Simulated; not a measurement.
# Preparing SrClF (P4/nmm) as a host crystal

Aim: the runs on the perfect crystal SrClF (P4/nmm) that a defect calculation needs first.

Main program and level: unnamed code; plane-wave PAW DFT, LDA; single point of the host's primitive cell on a dense mesh, in the first sound run; inputs show where later runs differ.

This is a report of a sequence of runs, with most program output left out.

## 1. Set-up

It takes space group P4/nmm (No. 129, tetragonal). The conventional cell has a = 4.018 Å, b = 4.018 Å, c = 6.798 Å, α = 90.00°, β = 90.00°, γ = 90.00°. Nearest to Sr lie 4 F at 2.43 Å and 6 Cl at 3.00 to 3.79 Å. Nearest to Cl lie 6 Sr at 3.00 to 3.79 Å. F has 4 Sr at 2.43 Å nearest. Farther neighbours and most contacts between anions are not listed.

## 2. Primitive cell on a dense mesh

A dense mesh gives the host's converged energy, against which the supercell's sampling is tested.

Contents of dense/input.yaml:

```yaml
crystal:
  lattice:
    - [4.0181288922, 0.0, 0.0]
    - [0.0, 4.0181288922, 0.0]
    - [0.0, 0.0, 6.7982137838]
  atoms:
    - { symbol: Sr, position: [0.0, 0.5, 0.7980587534] }
    - { symbol: Sr, position: [0.5, 0.0, 0.2019412466] }
    - { symbol: Cl, position: [0.5, 0.0, 0.643895258] }
    - { symbol: Cl, position: [0.0, 0.5, 0.356104742] }
    - { symbol: F, position: [0.5, 0.5, 0.0] }
    - { symbol: F, position: [0.0, 0.0, 0.0] }
basis:
  ecutwfc: 420
  xc_grid: 2
hamiltonian:
  xc: lda
kpoints:
  mp_grid: { grid: [7, 7, 4] }
scf:
  occupations: { method: fermi_dirac, width: 0.01 }
  max_iter: 80
```

Started as:

```console
dft run input.yaml --threads 4 --pin off --max-ram 7536MiB --backend cpu --events-out ev --progress --plain --runs-dir out
```

Wall time 1.4 s (4 threads of Intel Xeon Platinum 8259CL at 2.50GHz (Skylake/Cascade Lake), shared host); peak memory 0.65 GiB.

## 3. Self-consistent run

This step: plane-wave PAW DFT, LDA; single point of the defect-free supercell, a test of its k-points.

System of this step: SrClF (P4/nmm). The cell holds 48 atoms: 16 Sr, 16 Cl and 16 F. Its edges and angles: a = 8.036 Å, b = 8.036 Å, c = 13.596 Å, α = 90.0°, β = 90.0°, γ = 90.0°.

Contents of pristine.sampling/input.yaml:

```yaml
crystal:
  lattice:
    - [8.0362577843, 0.0, 0.0]
    - [0.0, 8.0362577843, 0.0]
    - [0.0, 0.0, 13.5964275676]
  atoms:
    - { symbol: Sr, position: [0.0, 0.25, 0.3990293767] }
    - { symbol: Sr, position: [0.25, 0.0, 0.1009706233] }
    - { symbol: Cl, position: [0.25, 0.0, 0.321947629] }
    - { symbol: Cl, position: [0.0, 0.25, 0.178052371] }
    - { symbol: F, position: [0.25, 0.25, 0.0] }
    - { symbol: F, position: [0.0, 0.0, 0.0] }
    - { symbol: Sr, position: [0.0, 0.25, 0.8990293767] }
    - { symbol: Sr, position: [0.25, 0.0, 0.6009706233] }
[... 36 atom lines left out ...]
    - { symbol: Cl, position: [0.75, 0.5, 0.821947629] }
    - { symbol: Cl, position: [0.5, 0.75, 0.678052371] }
    - { symbol: F, position: [0.75, 0.75, 0.5] }
    - { symbol: F, position: [0.5, 0.5, 0.5] }
basis:
  ecutwfc: 420
  xc_grid: 2
hamiltonian:
  xc: lda
kpoints:
  mp_grid: { grid: [1, 1, 1] }
scf:
  occupations: { method: fermi_dirac, width: 0.01 }
  max_iter: 80
```

Run time: 3.3 s. Hardware: 4 threads; peak memory 1.1 GiB.

This step gave:

```
energy over dense mesh : 0.01575 eV/atom
```

## 4. Defect free supercell relaxed from its symmetric sites

This cell, the one that will hold the defects, is built from the relaxed host. Its coarser k-points can move the atoms a little, so it is relaxed from the symmetric sites, as the reference for the test of stability.

This step: plane-wave PAW DFT, LDA; relaxation of the defect-free supercell from its symmetric sites.

pristine.symmetric/input.yaml, as its differences from pristine.sampling/input.yaml of step 3:

```diff
@@ -64 +64,12 @@
   max_iter: 80
+output:
+  forces: true
+relax:
+  f_tol: 0.01
+  max_steps: 60
+  escape_saddle: false
+checkpoint:
+  write: "../pristine.symmetric.run"
+  compress: false
+  write_wavefunctions: false
+  write_every: 100000
```

It took 12 s on 4 threads; peak memory 1.1 GiB; 41 s of CPU time.

Hardly anything moved in the relaxation; the energy changed by under 0.2 meV an atom.

## 5. Defect free supercell relaxed from displaced atoms

This step: plane-wave PAW DFT, LDA; relaxation of the defect-free supercell from random displacements, a test of the host's stability.

pristine.rattled/input.yaml, as its differences from pristine.symmetric/input.yaml of step 4:

```diff
@@ -68,6 +68,6 @@
   f_tol: 0.01
-  max_steps: 60
-  escape_saddle: false
+  max_steps: 120
+  random_displacement: { amplitude: 0.08, seed: 57 }
 checkpoint:
-  write: "../pristine.symmetric.run"
+  write: "../pristine.rattled.run"
   compress: false
```

It took 16 s on 4 threads; peak memory 1.1 GiB; 56 s of CPU time.

Relaxation path:

```
step  energy less that of the first step (eV)  largest force component (eV/Å)
   1                                   0.0000                          0.9325
   2                                  -0.4513                          0.7073
   3                                  -0.8012                          0.0206
   4                                  -0.8012                          0.0200
   5                                  -0.8019                          0.0019
```

The relaxation ends 17 meV an atom lower than the displaced start, with a largest force component of 0.0019 eV/Å.

## 6. Outcome

```
supercell relaxed in its symmetry less the displaced and relaxed one : 0.000 eV
energy an atom at the zone centre alone less that on the dense mesh  : 0.016 eV
```

Step 5: The energy fell by 0.802 eV from the randomly displaced start; the atoms end within 0.005 Å of the sites as typed, once the mean shift is taken out. The displaced cell ends within 0.01 eV of the symmetric one relaxed in its symmetry, so no lower structure shows in this supercell. All at zero temperature.

[Logs are printed without paths, hosts, clocks, repeated set-up lines and the standing remarks that a program may print on its own settings, such as how far it seeks lower states.]

[Hosts, paths, dates, database ids (printed as entryN), source tags and the programs' standing remarks are cut or masked in the printed files.]

[Runs of the host that timed out are not shown.]

[For some hosts the program warned that the k-mesh of the response run may be too coarse for force constants and the static dielectric constant; such warnings are not always shown.]
